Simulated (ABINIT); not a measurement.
## C (Diamond): electron–phonon self-energy of the band edges in ABINIT

How far do phonons shift the band edges of C (Diamond), and how fast does the sum over wavevectors converge?

Program: ABINIT 10.8.3. Level of theory: DFT PBE, scalar-relativistic, plane waves, PseudoDojo norm-conserving pseudopotentials. Results are calculated unless marked as measured.

## 1. Starting point

It takes space group Fd-3m (No. 227, cubic). Conventional cell: a = 3.567 Å, b = 3.567 Å, c = 3.567 Å, α = 90.00°, β = 90.00°, γ = 90.00°. Nearest to C lie 4 C at 1.54 Å.

Structure file:

```cif
data_structure
_symmetry_space_group_name_H-M 'Fd-3m:1'
_symmetry_Int_Tables_number 227
_cell_length_a 3.5667
_cell_length_b 3.5667
_cell_length_c 3.5667
_cell_angle_alpha 90.000
_cell_angle_beta 90.000
_cell_angle_gamma 90.000
_cell_volume 45.37
loop_
_atom_site_label
_atom_site_type_symbol
_atom_site_symmetry_multiplicity
_atom_site_Wyckoff_symbol
_atom_site_fract_x
_atom_site_fract_y
_atom_site_fract_z
_atom_site_occupancy
C1 C 8 b 0.00000 0.50000 0.00000 1
```

## 2. Ground state

The ground state, with its potential written out for the Sternheimer part of the self-energy.

File gs.abi:

```
# ground state
tolvrs 1.0d-16
prtden 1
prtwf 1

# basis, mesh and filling
ecut 41.0
ngkpt 8 8 8
nshiftk 1
shiftk 0.0 0.0 0.0
istwfk *1
occopt 1
nband 4
nstep 100
diemac 9.0
prtebands 0
prtgsr 0

# cell and atoms
acell 4.766014085 4.766014085 4.766014085
rprim 
    -0.7071067812 0.0 0.7071067812
    0.0 0.7071067812 0.7071067812
    -0.7071067812 0.7071067812 0.0
ntypat 1
znucl 6
natom 2
typat 1 1
xred 
    0.5 0.5 0.5
    0.25 0.25 0.25
pp_dirpath "./pseudo"
pseudos "C.upf"

prtpot 1
```

The run is started by

```sh
> OMP_NUM_THREADS=1 mpirun -n 4 abinit gs.abi > gs.log
```

Numbers of over 12 decimals in the logs are rounded to 6 here.

What it wrote:

```text
- input  file    -> gs.abi
- output file    -> gs.abo
- root for input  files -> gsi
- root for output files -> gso

 Symmetries : space group Fd -3 m (#227); Bravais cF (face-center cubic)
================================================================================
 Values of the parameters that define the memory need of the present run
     intxc =       0    ionmov =       0      iscf =       7    lmnmax =       4
     lnmax =       4     mgfft =      30  mpssoang =       2    mqgrid =    3001
[...]
0.04688    0.09375    0.04688    0.02344    0.01172
           xangst     -1.7833699988E+00  1.7833699988E+00  1.7833699988E+00
[...]
xcart     -3.3700808788E+00  3.3700808788E+00  3.3700808788E+00
                      -1.6850404394E+00  1.6850404394E+00  1.6850404394E+00
             xred      5.0000000000E-01  5.0000000000E-01  5.0000000000E-01
                       2.5000000000E-01  2.5000000000E-01  2.5000000000E-01
            znucl        6.00000

================================================================================
[key lines of the parts left out:]
pressure_GPa:   1.9499E+00
```

Wall time 10 s (4 MPI ranks of Intel Xeon at 2.80GHz (Skylake/Cascade Lake), shared host); peak memory 0.07 GiB.

This step gave:

```yaml
free_energy: -327.5597 eV
volume_per_atom: 5.672 Å³
pressure: 1.950 GPa
```

At 1.9 GPa the cell is away from the equilibrium volume of this level: left free, it would expand.

## 3. Linear response on the coarse mesh

Phonons and first-order potentials on the 4×4×4 mesh, with the field response for the long-range dipole terms.

File dfpt.abi:

```
ndtset 9

# common to the responses
getwfk_filepath "gso_WFK"
nqpt 1
kptopt 3
rfphon 1
rfatpol 1 2
rfdir 1 1 1
tolvrs 1.0d-08
prtpot 1
prtwf 0
prepgkk 0

# d/dk
qpt1 0.0 0.0 0.0
kptopt1 2
rfphon1 0
rfelfd1 2
iscf1 -3
tolvrs1 0.0
tolwfr1 1.0d-18
prtwf1 1
prtpot1 0

# zone centre: displacements and field
qpt2 0.0 0.0 0.0
kptopt2 2
rfelfd2 3
getddk2 1

# the other wavevectors
qpt3 0.25 0.0 0.0
qpt4 0.5 0.0 0.0
qpt5 0.25 0.25 0.0
qpt6 0.5 0.25 0.0
qpt7 -0.25 0.25 0.0
qpt8 0.5 0.5 0.0
qpt9 -0.25 0.5 0.25
getwfq_filepath3 "gso_WFK"
getwfq_filepath4 "gso_WFK"
getwfq_filepath5 "gso_WFK"
getwfq_filepath6 "gso_WFK"
getwfq_filepath7 "gso_WFK"
getwfq_filepath8 "gso_WFK"
getwfq_filepath9 "gso_WFK"

# basis, mesh and filling
ecut 41.0
ngkpt 8 8 8
nshiftk 1
shiftk 0.0 0.0 0.0
istwfk *1
occopt 1
nband 4
nstep 100
diemac 9.0
prtebands 0
prtgsr 0

# cell and atoms
acell 4.766014085 4.766014085 4.766014085
rprim 
    -0.7071067812 0.0 0.7071067812
    0.0 0.7071067812 0.7071067812
    -0.7071067812 0.7071067812 0.0
ntypat 1
znucl 6
natom 2
typat 1 1
xred 
    0.5 0.5 0.5
    0.25 0.25 0.25
pp_dirpath "./pseudo"
pseudos "C.upf"
```

The run is started by

```sh
> OMP_NUM_THREADS=1 mpirun -n 4 abinit dfpt.abi > dfpt.log
```

What it wrote:

```text
- input  file    -> dfpt.abi
- output file    -> dfpt.abo
- root for input  files -> dfpti
- root for output files -> dfpto

 DATASET    1 : space group Fd -3 m (#227); Bravais cF (face-center cubic)
================================================================================
 Values of the parameters that define the memory need for DATASET  1 (RF).
     intxc =       0      iscf =      -3    lmnmax =       4     lnmax =       4
     mgfft =      30  mpssoang =       2    mqgrid =    3001     natom =       2
[...]
0.00195    0.00195    0.00195    0.00195    0.00195    0.00195
                       [...]
                       outvars : Printing only first  50 k-points.
           xangst     -1.7833699988E+00  1.7833699988E+00  1.7833699988E+00
[...]
xcart     -3.3700808788E+00  3.3700808788E+00  3.3700808788E+00
                      -1.6850404394E+00  1.6850404394E+00  1.6850404394E+00
             xred      5.0000000000E-01  5.0000000000E-01  5.0000000000E-01
                       2.5000000000E-01  2.5000000000E-01  2.5000000000E-01
            znucl        6.00000

================================================================================
```

It took 9.2 min on 4 MPI ranks; peak memory 0.11 GiB; 34 min of CPU time.

ε∞:

```
5.82 0.00 0.00
0.00 5.82 0.00
0.00 0.00 5.82
```

The ε∞ is isotropic, 5.82.

## 4. Bands for the sum, k-mesh 4×4×4

The sum over wavevectors needs wavefunctions at k + q, with a few empty bands.

File nscf4_14.abi:

```
# bands on the mesh of the sum
iscf -2
getden_filepath "gso_DEN"
tolwfr 1.0d-16
nbdbuf 4
prtwf 1

# basis, mesh and filling
ecut 41.0
ngkpt 4 4 4
nshiftk 1
shiftk 0.0 0.0 0.0
istwfk *1
occopt 1
nband 18
nstep 100
diemac 9.0
prtebands 0
prtgsr 0

# cell and atoms
acell 4.766014085 4.766014085 4.766014085
rprim 
    -0.7071067812 0.0 0.7071067812
    0.0 0.7071067812 0.7071067812
    -0.7071067812 0.7071067812 0.0
ntypat 1
znucl 6
natom 2
typat 1 1
xred 
    0.5 0.5 0.5
    0.25 0.25 0.25
pp_dirpath "./pseudo"
pseudos "C.upf"
```

The run is started by

```sh
> OMP_NUM_THREADS=1 mpirun -n 4 abinit nscf4_14.abi > nscf4_14.log
```

What it wrote:

```text
- input  file    -> nscf4_14.abi
- output file    -> nscf4_14.abo
- root for input  files -> nscf4_14i
- root for output files -> nscf4_14o

 Symmetries : space group Fd -3 m (#227); Bravais cF (face-center cubic)
================================================================================
 Values of the parameters that define the memory need of the present run
     intxc =       0    ionmov =       0      iscf =      -2    lmnmax =       4
     lnmax =       4     mgfft =      30  mpssoang =       2    mqgrid =    3001
[...]
typat      1  1
              wtk        0.01563    0.12500    0.06250    0.09375    0.37500    0.18750
                         0.04688    0.09375
           xangst     -1.7833699988E+00  1.7833699988E+00  1.7833699988E+00
[...]
xcart     -3.3700808788E+00  3.3700808788E+00  3.3700808788E+00
                      -1.6850404394E+00  1.6850404394E+00  1.6850404394E+00
             xred      5.0000000000E-01  5.0000000000E-01  5.0000000000E-01
                       2.5000000000E-01  2.5000000000E-01  2.5000000000E-01
            znucl        6.00000

================================================================================
```

Wall time 2.4 s (4 MPI ranks); peak memory 0.07 GiB.

This step gave:

| Quantity | Value |
| --- | --- |
| gap on the mesh of this run | 4.489 eV |

## 5. Self-energy, k-mesh 4×4×4, fine mesh 4×4×4

The Fan–Migdal and Debye–Waller terms at the band edges. High empty bands enter by the Sternheimer equation. The crystal is not polar, so the program's zone-centre correction only changes how the one point q = Γ is weighted.

File eph_q4.abi:

```
# electron-phonon self-energy
optdriver 7
eph_task 4
getddb_filepath "merged_DDB"
getdvdb_filepath "merged_DVDB"
getwfk_filepath "nscf4_14o_WFK"
getpot_filepath "gso_POT"
ddb_ngqpt 4 4 4
eph_ngqpt_fine 4 4 4
eph_stern 1
eph_intmeth 1
zcut 0.01 eV
tmesh 0.0 100.0 9
gw_qprange 0
symsigma 1
eph_frohl_ntheta 12
nfreqsp 241
freqspmax 2.4 eV
prtphdos 0
mixprec 1
boxcutmin 1.1
tolwfr 1.0d-14

# basis, mesh and filling
ecut 41.0
ngkpt 4 4 4
nshiftk 1
shiftk 0.0 0.0 0.0
istwfk *1
occopt 1
nband 14
nstep 100
diemac 9.0
prtebands 0
prtgsr 0

# cell and atoms
acell 4.766014085 4.766014085 4.766014085
rprim 
    -0.7071067812 0.0 0.7071067812
    0.0 0.7071067812 0.7071067812
    -0.7071067812 0.7071067812 0.0
ntypat 1
znucl 6
natom 2
typat 1 1
xred 
    0.5 0.5 0.5
    0.25 0.25 0.25
pp_dirpath "./pseudo"
pseudos "C.upf"
```

File mrgddb.in:

```
merged_DDB
merged
8
dfpto_DS2_DDB
dfpto_DS3_DDB
dfpto_DS4_DDB
dfpto_DS5_DDB
dfpto_DS6_DDB
dfpto_DS7_DDB
dfpto_DS8_DDB
dfpto_DS9_DDB
```

File mrgdv.in:

```
merged_DVDB
merged
14
dfpto_DS2_POT1
dfpto_DS3_POT1
dfpto_DS3_POT2
dfpto_DS4_POT1
dfpto_DS4_POT2
dfpto_DS5_POT1
dfpto_DS6_POT1
dfpto_DS6_POT2
dfpto_DS6_POT3
dfpto_DS7_POT1
dfpto_DS7_POT3
dfpto_DS8_POT1
dfpto_DS9_POT1
dfpto_DS9_POT2
```

The run is started by

```sh
> OMP_NUM_THREADS=1 mpirun -n 4 abinit eph_q4.abi > eph_q4.log
```

What it wrote:

```text
- input  file    -> eph_q4.abi
- output file    -> eph_q4.abo
- root for input  files -> eph_q4i
- root for output files -> eph_q4o

 Symmetries : space group Fd -3 m (#227); Bravais cF (face-center cubic)
================================================================================
 Values of the parameters that define the memory need of the present run
     intxc =       0    ionmov =       0      iscf =       7    lmnmax =       4
     lnmax =       4     mgfft =      16  mpssoang =       2    mqgrid =    3001
[...]
tolwfr      1.00000000E-14
            tmesh      0.00000000E+00  1.00000000E+02  9.00000000E+00
            typat      1  1
           xangst     -1.7833699988E+00  1.7833699988E+00  1.7833699988E+00
[...]
xcart     -3.3700808788E+00  3.3700808788E+00  3.3700808788E+00
                      -1.6850404394E+00  1.6850404394E+00  1.6850404394E+00
             xred      5.0000000000E-01  5.0000000000E-01  5.0000000000E-01
                       2.5000000000E-01  2.5000000000E-01  2.5000000000E-01
             zcut      3.67493222E-04 Hartree
            znucl        6.00000

================================================================================
```

It took 3.2 s on 4 MPI ranks; peak memory 0.08 GiB.

Bands 1 to 4 are filled; E_QP and Z are left blank where the level sits near a pole and the linearised equation fails. Self energy, by row:

| T (K) | k1 | k2 | k3 | band | E_KS (eV) | E_QP (eV) | E_QP - E_KS (eV) | Re Sigma(E_KS) (eV) | Im Sigma(E_KS) (eV) | Z | Fan-Migdal (eV) | Debye-Waller (eV) |
| --- | --- | --- | --- | --- | --- | --- | --- | --- | --- | --- | --- | --- |
| 0 | 0 | 0 | 0 | 2 | 10.29 | 10.36 | 0.067 | 0.112 | -0.001 | 0.601 | -1.557 | 1.668 |
| 0 | 0 | 0 | 0 | 3 | 10.29 | 10.36 | 0.067 | 0.112 | -0.001 | 0.601 | -1.557 | 1.668 |
| 0 | 0 | 0 | 0 | 4 | 10.29 | 10.36 | 0.067 | 0.112 | -0.001 | 0.601 | -1.557 | 1.668 |
| 0 | 0 | 0 | 0 | 5 | 15.92 | 15.78 | -0.136 | -0.261 | -0.004 | 0.521 | -1.8 | 1.539 |
| 0 | 0 | 0 | 0 | 6 | 15.92 | 15.78 | -0.136 | -0.261 | -0.004 | 0.521 | -1.8 | 1.539 |
| 0 | 0 | 0 | 0 | 7 | 15.92 | 15.78 | -0.136 | -0.261 | -0.004 | 0.521 | -1.8 | 1.539 |
| 300 | 0 | 0 | 0 | 2 | 10.29 | 10.36 | 0.067 | 0.112 | -0.001 | 0.599 | -1.673 | 1.786 |
| 300 | 0 | 0 | 0 | 3 | 10.29 | 10.36 | 0.067 | 0.112 | -0.001 | 0.599 | -1.673 | 1.786 |
| 300 | 0 | 0 | 0 | 4 | 10.29 | 10.36 | 0.067 | 0.112 | -0.001 | 0.599 | -1.673 | 1.786 |
| 300 | 0 | 0 | 0 | 5 | 15.92 | 15.78 | -0.137 | -0.266 | -0.004 | 0.518 | -1.913 | 1.647 |
| 300 | 0 | 0 | 0 | 6 | 15.92 | 15.78 | -0.137 | -0.266 | -0.004 | 0.518 | -1.913 | 1.647 |
| 300 | 0 | 0 | 0 | 7 | 15.92 | 15.78 | -0.137 | -0.266 | -0.004 | 0.518 | -1.913 | 1.647 |
| 600 | 0 | 0 | 0 | 2 | 10.29 | 10.37 | 0.072 | 0.125 | -0.001 | 0.577 | -2.19 | 2.314 |
| 600 | 0 | 0 | 0 | 3 | 10.29 | 10.37 | 0.072 | 0.125 | -0.001 | 0.577 | -2.19 | 2.314 |
| 600 | 0 | 0 | 0 | 4 | 10.29 | 10.37 | 0.072 | 0.125 | -0.001 | 0.577 | -2.19 | 2.314 |
| 600 | 0 | 0 | 0 | 5 | 15.92 | - | - | -0.315 | -0.006 | - | -2.45 | 2.135 |
| 600 | 0 | 0 | 0 | 6 | 15.92 | - | - | -0.315 | -0.006 | - | -2.45 | 2.135 |
| 600 | 0 | 0 | 0 | 7 | 15.92 | - | - | -0.315 | -0.006 | - | -2.45 | 2.135 |
| 0 | 0.25 | 0.25 | 0 | 3 | 6.162 | - | - | 0.19 | -0.011 | - | -1.125 | 1.316 |
| 0 | 0.25 | 0.25 | 0 | 4 | 6.162 | - | - | 0.19 | -0.011 | - | -1.125 | 1.316 |
| 0 | 0.25 | 0.25 | 0 | 5 | 14.78 | - | - | -0.374 | -0.011 | - | -1.229 | 0.855 |
| 300 | 0.25 | 0.25 | 0 | 3 | 6.162 | - | - | 0.193 | -0.012 | - | -1.215 | 1.408 |
| 300 | 0.25 | 0.25 | 0 | 4 | 6.162 | - | - | 0.193 | -0.012 | - | -1.215 | 1.408 |
| 300 | 0.25 | 0.25 | 0 | 5 | 14.78 | - | - | -0.379 | -0.012 | - | -1.294 | 0.915 |
| 600 | 0.25 | 0.25 | 0 | 3 | 6.162 | - | - | 0.212 | -0.013 | - | -1.613 | 1.825 |
| 600 | 0.25 | 0.25 | 0 | 4 | 6.162 | - | - | 0.212 | -0.013 | - | -1.613 | 1.825 |
| 600 | 0.25 | 0.25 | 0 | 5 | 14.78 | - | - | -0.421 | -0.013 | - | -1.606 | 1.186 |

Non-adiabatic Allen-Heine-Cardona theory, fixed cell. Table of shift of the fundamental gap, on the mass shell by temperature:

| temperature (K) | shift of the fundamental gap, on the mass shell (meV) |
| --- | --- |
| 0 | -486 |
| 100 | -486 |
| 200 | -487 |
| 300 | -491 |
| 400 | -503 |
| 500 | -521 |
| 600 | -546 |
| 700 | -575 |
| 800 | -608 |

## 6. The electron–phonon self-energy, k-mesh 8×8×8, fine mesh 8×8×8

A denser mesh for the sum, with the potentials interpolated from the coarse one.

eph_q8.abi, as its differences from eph_q4.abi of step 5:

```diff
@@ -5,6 +5,6 @@
 getdvdb_filepath "merged_DVDB"
-getwfk_filepath "nscf4_14o_WFK"
+getwfk_filepath "nscf8_14o_WFK"
 getpot_filepath "gso_POT"
 ddb_ngqpt 4 4 4
-eph_ngqpt_fine 4 4 4
+eph_ngqpt_fine 8 8 8
 eph_stern 1
@@ -25,3 +25,3 @@
 ecut 41.0
-ngkpt 4 4 4
+ngkpt 8 8 8
 nshiftk 1
```

The run is started by

```sh
> OMP_NUM_THREADS=1 mpirun -n 4 abinit eph_q8.abi > eph_q8.log
```

What it wrote:

```text
- input  file    -> eph_q8.abi
- output file    -> eph_q8.abo
- root for input  files -> eph_q8i
- root for output files -> eph_q8o

 Symmetries : space group Fd -3 m (#227); Bravais cF (face-center cubic)
================================================================================
 Values of the parameters that define the memory need of the present run
     intxc =       0    ionmov =       0      iscf =       7    lmnmax =       4
     lnmax =       4     mgfft =      16  mpssoang =       2    mqgrid =    3001
[...]
tolwfr      1.00000000E-14
            tmesh      0.00000000E+00  1.00000000E+02  9.00000000E+00
            typat      1  1
           xangst     -1.7833699988E+00  1.7833699988E+00  1.7833699988E+00
[...]
xcart     -3.3700808788E+00  3.3700808788E+00  3.3700808788E+00
                      -1.6850404394E+00  1.6850404394E+00  1.6850404394E+00
             xred      5.0000000000E-01  5.0000000000E-01  5.0000000000E-01
                       2.5000000000E-01  2.5000000000E-01  2.5000000000E-01
             zcut      3.67493222E-04 Hartree
            znucl        6.00000

================================================================================
```

It took 10 s on 4 MPI ranks; peak memory 0.09 GiB.

Bands 1 to 4 are filled; E_QP and Z are left blank where the level sits near a pole and the linearised equation fails. Self energy, by row:

| T (K) | k1 | k2 | k3 | band | E_KS (eV) | E_QP (eV) | E_QP - E_KS (eV) | Re Sigma(E_KS) (eV) | Im Sigma(E_KS) (eV) | Z | Fan-Migdal (eV) | Debye-Waller (eV) |
| --- | --- | --- | --- | --- | --- | --- | --- | --- | --- | --- | --- | --- |
| 0 | 0 | 0 | 0 | 2 | 10.29 | 10.4 | 0.107 | 0.123 | -0.001 | 0.871 | -1.591 | 1.714 |
| 0 | 0 | 0 | 0 | 3 | 10.29 | 10.4 | 0.107 | 0.123 | -0.001 | 0.871 | -1.591 | 1.714 |
| 0 | 0 | 0 | 0 | 4 | 10.29 | 10.4 | 0.107 | 0.123 | -0.001 | 0.871 | -1.591 | 1.714 |
| 0 | 0 | 0 | 0 | 5 | 15.92 | 15.79 | -0.124 | -0.22 | -0.007 | 0.563 | -1.801 | 1.581 |
| 0 | 0 | 0 | 0 | 6 | 15.92 | 15.79 | -0.124 | -0.22 | -0.007 | 0.563 | -1.801 | 1.581 |
| 0 | 0 | 0 | 0 | 7 | 15.92 | 15.79 | -0.124 | -0.22 | -0.007 | 0.563 | -1.801 | 1.581 |
| 300 | 0 | 0 | 0 | 2 | 10.29 | 10.4 | 0.108 | 0.125 | -0.001 | 0.869 | -1.752 | 1.877 |
| 300 | 0 | 0 | 0 | 3 | 10.29 | 10.4 | 0.108 | 0.125 | -0.001 | 0.869 | -1.752 | 1.877 |
| 300 | 0 | 0 | 0 | 4 | 10.29 | 10.4 | 0.108 | 0.125 | -0.001 | 0.869 | -1.752 | 1.877 |
| 300 | 0 | 0 | 0 | 5 | 15.92 | 15.79 | -0.123 | -0.225 | -0.009 | 0.548 | -1.956 | 1.731 |
| 300 | 0 | 0 | 0 | 6 | 15.92 | 15.79 | -0.123 | -0.225 | -0.009 | 0.548 | -1.956 | 1.731 |
| 300 | 0 | 0 | 0 | 7 | 15.92 | 15.79 | -0.123 | -0.225 | -0.009 | 0.548 | -1.956 | 1.731 |
| 600 | 0 | 0 | 0 | 2 | 10.29 | 10.41 | 0.12 | 0.14 | -0.001 | 0.853 | -2.345 | 2.485 |
| 600 | 0 | 0 | 0 | 3 | 10.29 | 10.41 | 0.12 | 0.14 | -0.001 | 0.853 | -2.345 | 2.485 |
| 600 | 0 | 0 | 0 | 4 | 10.29 | 10.41 | 0.12 | 0.14 | -0.001 | 0.853 | -2.345 | 2.485 |
| 600 | 0 | 0 | 0 | 5 | 15.92 | - | - | -0.25 | -0.025 | - | -2.541 | 2.292 |
| 600 | 0 | 0 | 0 | 6 | 15.92 | - | - | -0.25 | -0.025 | - | -2.541 | 2.292 |
| 600 | 0 | 0 | 0 | 7 | 15.92 | - | - | -0.25 | -0.025 | - | -2.541 | 2.292 |
| 0 | 0.375 | 0.375 | 0 | 3 | 4.538 | 4.507 | -0.031 | -0.061 | -0.009 | 0.515 | -1.325 | 1.264 |
| 0 | 0.375 | 0.375 | 0 | 4 | 4.538 | 4.507 | -0.031 | -0.061 | -0.009 | 0.515 | -1.325 | 1.264 |
| 0 | 0.375 | 0.375 | 0 | 5 | 14.48 | 14.31 | -0.177 | -0.207 | -0.002 | 0.854 | -0.732 | 0.525 |
| 300 | 0.375 | 0.375 | 0 | 3 | 4.538 | 4.509 | -0.029 | -0.057 | -0.01 | 0.505 | -1.442 | 1.384 |
| 300 | 0.375 | 0.375 | 0 | 4 | 4.538 | 4.509 | -0.029 | -0.057 | -0.01 | 0.505 | -1.442 | 1.384 |
| 300 | 0.375 | 0.375 | 0 | 5 | 14.48 | 14.3 | -0.18 | -0.212 | -0.002 | 0.851 | -0.787 | 0.575 |
| 600 | 0.375 | 0.375 | 0 | 3 | 4.538 | - | - | -0.046 | -0.013 | - | -1.878 | 1.833 |
| 600 | 0.375 | 0.375 | 0 | 4 | 4.538 | - | - | -0.046 | -0.013 | - | -1.878 | 1.833 |
| 600 | 0.375 | 0.375 | 0 | 5 | 14.48 | 14.28 | -0.204 | -0.247 | -0.002 | 0.827 | -1.009 | 0.762 |

Non-adiabatic Allen-Heine-Cardona theory, fixed cell. Shift of the fundamental gap, on the mass shell against temperature:

| temperature (K) | shift of the fundamental gap, on the mass shell (meV) |
| --- | --- |
| 0 | -330 |
| 100 | -330 |
| 200 | -332 |
| 300 | -337 |
| 400 | -348 |
| 500 | -365 |
| 600 | -387 |
| 700 | -414 |
| 800 | -444 |

On the mass shell the zero-point shift moves by +156 meV from the mesh before. The band edge has moved to another point of the mesh, so part of the change comes from another state.

[end of part 1 of 3]

[Launcher and loader lines and one remark on files are left out of these logs.]

[Logs are printed without paths, hosts, clocks, repeated set-up lines and the standing remarks that a program may print on its own settings, such as how far it seeks lower states.]

[Hosts, paths, dates, database ids (printed as entryN), source tags and the programs' standing remarks are cut or masked in the printed files.]
